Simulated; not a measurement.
# Angle-resolved view of the (110) face of fcc Al (8-atom slab), part 2 of 3

Aim: the bands that angle-resolved photoemission would see on the (110) face of fcc Al (8-atom slab), and the vacuum level.

Measurements to set the runs against:
- Work function, clean Al(110): 4.28 eV (quoted literature experimental value). Quoted in “Microstructure, Corrosion and Mechanical Properties of TiC Particles/Al-5Mg Composite Fillers for Tungsten Arc Welding of 5083 Aluminum Alloy”, 2019, pmc:6766326.

DFT, PBEsol, plane-wave PAW, scalar-relativistic; PAW set soft_1.

So far, work function, upper face (eV): step 3 (relaxing the atoms) 4.18.

## (4) Layer-resolved bands, DOS and potential

The main run: bands along the zone's path, each state's share in the top and middle regions, the DOS and the planar potential.

input.yaml reads:

```yaml
crystal:
  lattice:
    - [4.04961, 0.0, 0.0]
    - [0.0, 2.8635066922, 0.0]
    - [0.0, 0.0, 26.0222734226]
  atoms:
    - { symbol: Al, position: [1.0, 0.0, 0.6905669931] }
    - { symbol: Al, position: [0.5, 0.5, 0.6398284568] }
    - { symbol: Al, position: [1.0, 0.0, 0.5832309035] }
    - { symbol: Al, position: [0.5, 0.5, 0.527510151] }
    - { symbol: Al, position: [1.0, 0.0, 0.472489849] }
    - { symbol: Al, position: [0.5, 0.5, 0.4167690965] }
    - { symbol: Al, position: [1.0, 0.0, 0.3601715432] }
    - { symbol: Al, position: [0.5, 0.5, 0.3094330069] }
kpoints:
  mp_grid: { grid: [10, 14, 1] }
scf:
  occupations: { method: fermi_dirac, width: 0.05 }
  n_extra_bands: 10
hamiltonian:
  xc: pbesol
  pseudopotentials: { kind: paw, paw: { folder: soft_1 }, xc_functional: pbe }
output:
  forces: true
  write_potential: true
  volumetric_format: []
  dos:
    projected: true
    de: 0.05
    e_range: [-30, 12]
    method: { smearing: { sigma: 0.15, scheme: gaussian } }
  eigenstates:
    kpoints:
      - [0.5, 0.0, 0.0]
      - [0.45, 0.0, 0.0]
      - [0.4, 0.0, 0.0]
      - [0.35, 0.0, 0.0]
      - [0.3, 0.0, 0.0]
      - [0.25, 0.0, 0.0]
      # [... 40 more points ...]
      - [0.5, 0.07142857, 0.0]
      - [0.5, 0.03571429, 0.0]
    e_range: [-8.0, 4.0]
    unfold:
      supercell_matrix: [[1, 0, 0], [0, 1, 0], [0, 0, 1]]
      layers:
        axis: 3
        edges: [0.155718, 0.38847, 0.420963, 0.579037, 0.61153, 0.844281]
```

Started as:

```console
dft run input.yaml --threads 8 --pin off --max-ram 22528MiB --backend cpu --events-out ev --progress --plain --runs-dir out
```

Numbers of over 12 decimals in the logs are rounded to 6 here.

What it wrote:

```text
[...]
Crystal: 8 atoms, lattice volume = 301.757 Å³
Basis set: ecut = 420 eV, 5903 PW (Γ), exchange–correlation on 60×40×360 points (8 copies of the dense FFT grid, shifted against one another)
Bands: 22, of which v1, the nominal top of the filled ones, is band 12 counted from 1 (11 counted from 0)
Symmetry: 8 space group operations
[...]
k-points: 48 of 140
[...]
SCF iter   1: F=—  HF=-4195.991128 eV  |F-HF|=—  |Δ(HF+E_count)|=         —  Δρ=1.89e-2  dr2=1.08e1  ethr=3.10e-3  ⟨swp⟩=9.2  Hψ=7434  notcnv=0  defer=12
[...]
SCF iter   8: F=-4194.707478 eV  HF=-4194.707478 eV  |F-HF|=1.42e-8  |Δ(HF+E_count)|=   1.04e-7  Δρ=1.08e-6  dr2=6.95e-9  ethr=4.17e-10  ⟨swp⟩=21.4  Hψ=9997  notcnv=0
SCF 1 converged in 8 iterations: F = -4194.707478 eV  dr2 = 6.95e-9
[...]
SCF converged after 8 iterations
Free energy (F): -4194.707478 eV
[...]
Internal energy: -4194.676667 eV  (E = F + TS)
E sigma→0 (E₀):  -4194.692073 eV
Entropy (-TS):   -0.030811 eV (-3.851 meV/atom)
Fermi energy:    1.148003 eV
[...]
--- Forces (eV/Å), atoms counted from 1 ---
  atom   1  Al     0.00000000     0.00000000    -0.01752306
  atom   2  Al     0.00000000     0.00000000    -0.04541081
  atom   3  Al     0.00000000     0.00000000    -0.03778657
  atom   4  Al     0.00000000     0.00000000     0.13546956
  atom   5  Al     0.00000000     0.00000000    -0.13546956
  atom   6  Al     0.00000000     0.00000000     0.03778657
  atom   7  Al     0.00000000     0.00000000     0.04541081
  atom   8  Al     0.00000000     0.00000000     0.01752306
  max |Σ_I F_I| component: 1.04e-17 eV/Å
--- Band table (eV; the first three rows and the last of 48) ---
  k-point 0: bands = [... 8 lower, -0.1516, -0.1496, 0.2019, 0.5667, 1.5207, 1.8060, 2.1836, 3.4354, ... 6 higher]
  k-point 1: bands = [... 8 lower, -0.0677, -0.0633, 0.2859, 0.6537, 1.6027, 1.8903, 2.2540, 3.5146, ... 6 higher]
  k-point 2: bands = [... 8 lower, 0.1692, 0.1965, 0.5381, 0.9097, 1.8230, 2.1429, 2.3849, 3.2236, ... 6 higher]
  k-point 47: bands = [... 8 lower, -1.4829, -1.4829, -1.1127, -1.1127, -0.0272, -0.0272, 0.7989, 0.7989, ... 6 higher]
```

Elapsed: 6.5 s, on 8 threads of Arm Neoverse V1, shared host; peak memory 0.92 GiB; 48 s of CPU time.

This step gave:

```
free energy                                    : -4194.7075 eV
energy at zero smearing                        : -4194.6921 eV
smearing term TS                               : 0.03081 eV
Fermi energy                                   : 1.148 eV
zero of energy                                 : Fermi level
share of occupied states in no projected shell : 0.015 of the occupied states in the window
DOS at the Fermi level                         : 3.888 states/eV/cell
work function, upper face                      : 4.181 eV
work function, lower face                      : 4.181 eV
```

A(k,E), total over k along the path and E. Zero: Fermi level.

Ten even steps from '0' (0.06 eV⁻¹) to '9' (4.14 eV⁻¹), each cell a mean:
```
000333444355468444111144363000
022333112555576744763453476210
424353224764766997726536453554
331144556666755776256653640123
000135543368553274374335720000
000115223586542147855564851000
123323456765532259723446425311
423224677674322547454468201455
231024654445112113756658400012
010112343336311001696683330000
022222333332232114776684144100
223333323211432554279964113532
422245332001423211189942410245
121232000002232112549941331001
022220000021153345348933144100
213420001210133532465554213532
422432222100224235551163411245
132201110002125665610045252011
134100000021024565100015535211
424200000210213421000003642555
332122222101122000000000454223
341001110002120000000000155532
```
Columns: k along the path (Å⁻¹) from 0 to 3.75; rows upwards: E (eV) from -7.7 to 2.44.

A(k,E), top over k along the path and E. Zero: Fermi level.

Ten even steps from '0' (0.01 eV⁻¹) to '9' (1.20 eV⁻¹), each cell a mean:
```
000233434355456444121144372000
122333111555565644763463465210
434353224774655798736647543555
332134555566644676256654620123
010124553358443154374335720000
001114223575532126855564652000
133322445654432248623445225311
422223666553322545454367101465
231024543334112101545555400112
010112333225311001486562330000
022222222232232114665672134100
223433222311432553148834113532
412244332001322211168832300244
121221000002122112547741330001
022220000021032345345633133100
213320001210123532452244213432
322332222000114235421043511234
132101100001023653300025252011
133000000011023332000003435311
423100000210212110000001442565
331122122101121000000000244223
330001110002110000000000024532
```
Columns: k along the path (Å⁻¹) from 0 to 3.75; rows upwards: E (eV) from -7.7 to 2.44.

A(k,E), middle over k along the path and E. Zero: Fermi level.

Ten even steps from '0' (0.02 eV⁻¹) to '9' (1.63 eV⁻¹), each cell a mean:
```
000222434254358333110134243000
011322112344476533532243255100
212232123543566976623324352333
221042445545735755243332350012
000023432348453273352223620000
000115112485441055634443741000
012223334653531147522334523210
312124677564321327354347201343
121023653254111003645548300011
000112222435200001786684220000
011211344322222114865584022000
112223332202322553287774102321
212124221001422211188842400123
021122000001222012449841330000
022220000010152245338933134100
212220000100133432257633213532
411331111000223123472262410245
121300000002124345820054241001
134200000021013687200026324210
325200000210113531000004622444
232122222101113000000001642112
151001110001020000000000174211
```
Columns: k along the path (Å⁻¹) from 0 to 3.75; rows upwards: E (eV) from -7.7 to 2.44.

Peaks of A(k,E) at the labelled points: for each region the eleven nearest the zero at most, each over 6 % of that point's highest, and the highest may be left out; weight and spread sum the levels within three half widths or 0.3 eV, so near peaks share levels. Peaks of the spectral function, the first 40 of 88 rows:

```csv
point,weight on,E (eV),A (1/eV),weight near the peak,rms spread of levels (eV)
X,total,-6.74,3.34,2,0
X,total,-5.08,3.293,2,0
X,total,-3.2,3.272,2,0
X,total,-1.1,3.258,2,0
X,total,1.16,3.241,2,0
X,top,-6.74,1.017,0.611,0
X,top,-5.08,0.838,0.506,0
X,top,-3.2,0.909,0.555,0
X,top,-1.1,1.008,0.619,0
X,top,1.16,1.025,0.632,0
X,middle,-6.74,1.137,0.689,0
X,middle,-5.08,1.277,0.783,0
X,middle,-3.2,0.815,0.494,0
X,middle,-1.1,0.941,0.578,0
X,middle,1.16,0.886,0.548,0
Γ,total,-5.32,1.658,1,0
Γ,total,-3.32,1.836,1,0
Γ,total,-2.62,2.004,1,0
Γ,total,-2,2.146,1,0
Γ,total,-1.28,3.933,3,0.166
Γ,total,-0.62,2.43,2,0.182
Γ,total,0.42,2.527,2,0.143
Γ,total,0.64,2.654,3,0.272
Γ,total,1,2.266,2,0.189
Γ,total,2.32,2.371,3,0.234
Γ,top,-3.32,0.578,0.334,0
Γ,top,-2.62,0.306,0.116,0
Γ,top,-2,0.592,0.296,0
Γ,top,-1.28,0.929,0.755,0.173
Γ,top,-0.96,0.824,1.032,0.293
Γ,top,-0.62,0.675,0.588,0.182
Γ,top,0.4,0.763,0.572,0.141
Γ,top,0.62,0.718,0.879,0.283
Γ,top,1.02,0.666,0.546,0.187
Γ,top,2.34,0.605,0.841,0.235
Γ,middle,-7.28,0.649,0.402,0
Γ,middle,-5.32,0.401,0.237,0
Γ,middle,-3.32,0.537,0.27,0
Γ,middle,-2.62,1.051,0.592,0
Γ,middle,-2,0.518,0.175,0
```

The DOS has structure finer than the step of the table below, so its rows give means over 0.5 eV, whole bins alone (the curve runs from -12.6 to 2.17 eV). Peaks (eV: height): total -4.33: 3.63, -2.92: 4.24, -1.23: 3.93, -0.62: 3.84, -0.12: 4.03, 1.07: 4.96, 2.08: 4.90; Al 3p -2.92: 2.90, -1.82: 2.55, -1.23: 2.70, -0.62: 2.61, -0.12: 2.66, 1.07: 3.41, 2.08: 3.20; Al 3s -4.33: 1.29, -2.92: 1.27, -1.23: 1.10, -0.82: 1.12, -0.12: 1.18, 1.07: 1.23, 2.08: 1.24.

Table of DOS by E, zero at the Fermi level; means over each step; values in states/eV/cell:

```csv
E (eV),total,Al 3p,Al 3s
-11.5,0,0,1.3e-6
-11.0,0.0703,0.0134,0.0568
-10.5,0.476,0.156,0.319
-10.0,0.840,0.397,0.443
-9.5,0.971,0.537,0.433
-9.0,1.13,0.666,0.462
-8.5,1.67,1.03,0.632
-8.0,1.41,0.894,0.508
-7.5,1.65,1.08,0.568
-7.0,1.86,1.20,0.659
-6.5,2.19,1.42,0.755
-6.0,1.88,1.24,0.635
-5.5,2.28,1.49,0.783
-5.0,2.45,1.56,0.872
-4.5,2.85,1.81,1.01
-4.0,2.26,1.43,0.801
-3.5,2.69,1.84,0.822
-3.0,3.53,2.41,1.07
-2.5,3.12,2.33,0.742
-2.0,3.09,2.30,0.740
-1.5,2.85,2.08,0.703
-1.0,3.48,2.35,1.01
-0.5,3.34,2.22,0.992
0.0,3.86,2.54,1.12
0.5,3.21,2.05,0.973
1.0,4.30,2.87,1.16
1.5,3.68,2.53,0.901
```

This run's widths, added to any smearing of the DOS itself: Gaussian 0.35 eV, Lorentzian 0.2 eV plus 0.08 an eV of depth. Table of intensity by binding energy, zero at the Fermi level; values in % of the maximum within 13 eV:

```csv
binding energy (eV),21.2 eV,150 eV,1486.7 eV,5414.7 eV,8047.8 eV
-1,4.43,4.39,4.43,4.43,4.43
0,57.6,57.2,57.5,57.5,57.6
1,97.2,98.1,97.0,96.7,96.7
2,79.6,87.1,78.1,75.5,75.2
3,94.6,94.4,94.3,94.0,94.0
4,82.0,76.0,82.7,84.1,84.3
5,79.8,72.6,80.7,82.4,82.7
6,66.0,60.5,66.7,68.0,68.1
7,60.1,54.4,60.9,62.3,62.5
8,49.9,44.1,50.8,52.3,52.5
9,42.0,35.2,43.2,45.1,45.3
10,30.7,23.4,32.2,34.3,34.5
11,12.8,9.28,13.5,14.5,14.7
12,-,3.40,4.53,4.80,4.83
```

Maxima picked by a test of local sharpness, so broad peaks and shoulders can be missing; peaks within 0.45 eV of a curve's cut are left out. Valence peaks, by row:

```csv
photon energy (eV),binding energy (eV),height (% of the maximum within 13 eV),main shell,its share (%)
21.2,4.35,87.48,Al 3s,82.98
21.2,2.95,95.02,Al 3s,78.91
21.2,0.75,100,Al 3s,79.16
150,4.35,79.68,Al 3p,50.16
150,2.85,95.77,Al 3p,57.76
150,0.75,100,Al 3p,57.08
1487,4.35,88.48,Al 3s,88.17
1487,2.95,94.53,Al 3s,85.16
1487,0.75,100,Al 3s,85.51
5415,4.35,90.45,Al 3s,97.17
5415,3,94.21,Al 3s,96.41
5415,0.75,100,Al 3s,96.46
8048,4.35,90.68,Al 3s,98.19
8048,3,94.18,Al 3s,97.7
8048,0.75,100,Al 3s,97.74
```

The planar mean, electrostatic potential oscillates, so the rows of the table below give means over windows of 1.45 Å about each position, cut where the curve ends. Its maxima inside the range that stand out by 2 % of the span (Å: eV): 9.4: -3.08, 10.8: -2.90, 12.3: -2.97, 13.7: -2.97, 15.2: -2.90, 16.6: -3.08. Its minima: 8.7: -5.93, 10.1: -4.84, 11.6: -5.02, 13.0: -5.17, 14.5: -5.02, 15.9: -4.84, 17.3: -5.93.

From the Fermi level. Table of planar mean, electrostatic potential by z; means over each step:

z (Å), planar mean, electrostatic potential (eV) and a bar from the least value:
```
     0.72       4.18 ##############################
     2.17       4.18 ##############################
     3.62       4.18 ##############################
     5.07       4.15 ##############################
     6.52       2.94 ##########################
     7.97      -3.10 ####
     9.42      -4.26 
    10.87      -3.95 #
    12.32      -4.07 #
    13.77      -4.06 #
    15.22      -3.94 #
    16.67      -4.31 
    18.12      -2.77 #####
    19.57       3.14 ##########################
    21.02       4.15 ##############################
    22.47       4.18 ##############################
    23.92       4.18 ##############################
    25.37       4.18 ##############################
```

The intensity has structure finer than the step of the table below, so its rows give means over 0.5 eV, whole bins alone (the curve runs from -12.6 to 1.38 eV). Peaks (eV: height): Al K-beta -2.62: 100.0; Al K-beta, E along x -1.82: 98.3; Al K-beta, E along y -2.02: 103; Al K-beta, E along z -0.72: 123; Al L2,3 -4.33: 88.3, -2.92: 92.3, -0.72: 99.1.

Shapes are the site's partial DOS without matrix elements, which overweights lines from ligand s bands. Table of intensity by emission energy less the core level's binding energy, zero at the Fermi level; means over each step; values in % of the unpolarised maximum:

```csv
emission energy less the core level's binding energy (eV),Al K-beta,"Al K-beta, E along x","Al K-beta, E along y","Al K-beta, E along z","Al L2,3"
-12.0,3.33,3.35,3.48,3.14,3.48
-11.5,4.64,4.67,4.84,4.42,5.93
-11.0,7.15,7.19,7.43,6.83,12.5
-10.5,11.6,11.7,12.0,11.0,23.1
-10.0,17.6,17.8,18.3,16.7,32.2
-9.5,24.0,24.5,25.2,22.2,37.2
-9.0,30.4,30.9,31.9,28.5,41.6
-8.5,36.6,37.2,38.5,34.2,46.8
-8.0,41.3,42.6,44.2,37.0,47.6
-7.5,46.4,47.8,49.9,41.6,51.5
-7.0,51.7,51.9,54.6,48.5,57.2
-6.5,56.4,57.3,60.3,51.7,62.2
-6.0,58.9,60.4,64.6,51.7,61.4
-5.5,63.3,64.2,69.7,56.1,68.0
-5.0,68.4,67.7,74.7,63.0,76.1
-4.5,73.2,72.6,82.7,64.3,83.9
-4.0,74.9,74.7,85.4,64.6,76.8
-3.5,82.8,83.2,90.3,75.0,76.4
-3.0,95.5,92.2,98.8,95.5,88.6
-2.5,99.3,94.3,101,102,73.1
-2.0,98.4,96.2,102,97.0,67.1
-1.5,97.1,95.0,96.2,99.8,68.4
-1.0,99.0,93.6,84.8,118,92.3
-0.5,91.5,88.6,70.2,114,93.5
0.0,56.2,53.7,46.1,64.2,53.9
0.5,16.6,15.8,14.3,18.4,2.36
1.0,7.84,7.56,7.03,8.63,1.48
```

Shapes are the site's partial DOS without matrix elements, which overweights lines from ligand s bands. Emission peaks, by row:

```csv
line,energy (eV),height (%)
Al K-beta,-4.3,74.48
Al K-beta,-2.65,100
Al K-beta,-1.95,98.85
Al K-beta,-1.15,99.51
"Al K-beta, E along x",-4.35,74.11
"Al K-beta, E along x",-2.7,94.89
"Al K-beta, E along x",-1.8,98.36
"Al K-beta, E along x",-0.8,95.35
"Al K-beta, E along y",-4.25,85.66
"Al K-beta, E along y",-2.7,102.5
"Al K-beta, E along y",-2,103.3
"Al K-beta, E along z",-6.5,52.01
"Al K-beta, E along z",-4.6,64.59
"Al K-beta, E along z",-2.5,103.3
"Al K-beta, E along z",-0.75,123.6
"Al L2,3",-8.45,47.68
"Al L2,3",-6.4,62.91
"Al L2,3",-4.35,88.31
"Al L2,3",-2.95,92.68
"Al L2,3",-2.1,71.5
"Al L2,3",-1.2,91.06
"Al L2,3",-0.7,99.24
"Al L2,3",-0.15,100
```

The broadened DOS, unweighted empty DOS by E, zero at the Fermi level; read off at these points:

```csv
E (eV),"broadened DOS, unweighted empty DOS (states/eV/cell)"
-0.93,3.2e-5
-0.82,2.4e-4
-0.72,0.00143
-0.62,0.00705
-0.53,0.0283
-0.42,0.0935
-0.33,0.254
-0.23,0.574
-0.12,1.08
-0.03,1.73
0.07,2.39
0.17,2.89
0.28,3.18
0.38,3.28
0.47,3.29
0.57,3.32
0.68,3.44
0.78,3.66
0.88,3.91
0.97,4.12
1.07,4.21
1.18,4.17
1.27,4.04
1.38,3.90
1.48,3.82
1.57,3.84
```

The spectra weight each projected shell by its atomic cross section (Dirac–Hartree–Slater) and angular factor, for linear light with the analyser at 0° from the polarisation. Broadening, on top of any smearing of the DOS itself: a Gaussian of 0.35 eV and a Lorentzian of 0.2 eV plus 0.08 times the binding energy (full widths), Fermi edge at 20 K. Each atom is damped by exp[−depth/(λ cos θ)], θ = 30° from the normal, λ from the universal curve. Curves are cut 10 eV under the photon energy, above any shell that the free atom's threshold puts out of reach, or at the lower edge of the window: 11.2 eV at 21.2 eV, 12.7 eV at 150 eV, 12.7 eV at 1486.7 eV, 12.7 eV at 5414.7 eV and 12.7 eV at 8047.8 eV. Dipole terms alone, which is rough above 3 keV; no background, satellites or final-state effects.

Share of each shell in the spectrum's area (%), by photon energy:

```csv
shell,21.2 eV,150 eV,1486.7 eV,5414.7 eV,8047.8 eV
Al 3s,81.3,46.8,87.0,96.9,98.0
Al 3p,18.7,53.2,13.0,3.1,2.0
```

Cross sections used, in Mb an electron:

```csv
shell,21.2 eV,150 eV,1486.7 eV,5414.7 eV,8047.8 eV
Al 3s,0.15,0.028,3.5e-4,1.3e-5,4.3e-6
Al 3p,0.070,0.018,4.0e-5,4.4e-7,1.0e-7
```

Regions along c: top from 15.9 to 22.0 Å, middle from 11.0 to 15.1 Å.

States with weight above 0.08 nearest the zero at X of the zone, within the window kept, -8.0 to 2.5 eV (levels that the program groups as degenerate share a row):

```csv
E (eV),"weight, total","weight, top","weight, middle"
-7.88,2.00,0.58,0.39
-6.74,2.00,0.61,0.69
-5.08,2.00,0.51,0.78
-3.20,2.00,0.56,0.49
-1.10,2.00,0.62,0.58
1.15,2.00,0.63,0.55
```

States with weight above 0.08 nearest the zero at Γ of the zone, within the window kept, -8.0 to 2.5 eV (levels that the program groups as degenerate share a row):

```csv
E (eV),"weight, total","weight, top","weight, middle"
-2.63,1.00,0.12,0.59
-2.00,1.00,0.30,0.17
-1.30,1.00,0.11,0.61
-1.30,1.00,0.34,0.25
-0.95,1.00,0.31,0.35
-0.58,1.00,0.28,0.20
0.37,1.00,0.33,0.26
0.66,1.00,0.24,0.41
1.04,1.00,0.31,0.27
2.29,1.00,0.24,0.43
```

States with weight above 0.08 nearest the zero at Y of the zone, within the window kept, -8.0 to 2.5 eV (levels that the program groups as degenerate share a row):

```csv
E (eV),"weight, total","weight, top","weight, middle"
-6.36,2.00,0.23,1.19
-5.69,2.00,0.58,0.37
-4.58,2.00,0.60,0.72
-2.96,2.00,0.53,0.74
-0.88,2.00,0.57,0.46
1.03,2.00,0.64,0.59
1.50,2.00,0.24,1.16
2.13,2.00,0.59,0.36
```

States with weight above 0.08 nearest the zero at S of the zone, within the window kept, -8.0 to 2.5 eV (levels that the program groups as degenerate share a row):

```csv
E (eV),"weight, total","weight, top","weight, middle"
-4.29,2.00,0.23,1.17
-4.10,2.00,0.27,1.13
-3.67,2.00,0.60,0.35
-3.40,2.00,0.55,0.44
-2.63,2.00,0.63,0.67
-2.26,2.00,0.51,0.82
-1.18,2.00,0.49,0.77
-0.35,2.00,0.60,0.66
1.14,2.00,0.49,0.60
1.16,2.00,0.70,0.29
```

The largest force component on a free atom is 0.045 eV/Å, a little over the usual target of 0.03 eV/Å. At the Fermi level the DOS is 3.89 states/eV a cell, and on the broadened curves Al 3p holds 66 % of the total there.

(Part 2 of 3 ends here.)

[Logs are printed without paths, hosts, clocks, repeated set-up lines and the standing remarks that a program may print on its own settings, such as how far it seeks lower states.]

[Hosts, paths, dates, database ids (printed as entryN), source tags and the programs' standing remarks are cut or masked in the printed files.]

[Maps of the electrostatic potential energy from the program leave out the sawtooth potential of an applied field or a dipole correction, so their vacuum need not be flat; work functions include it.]
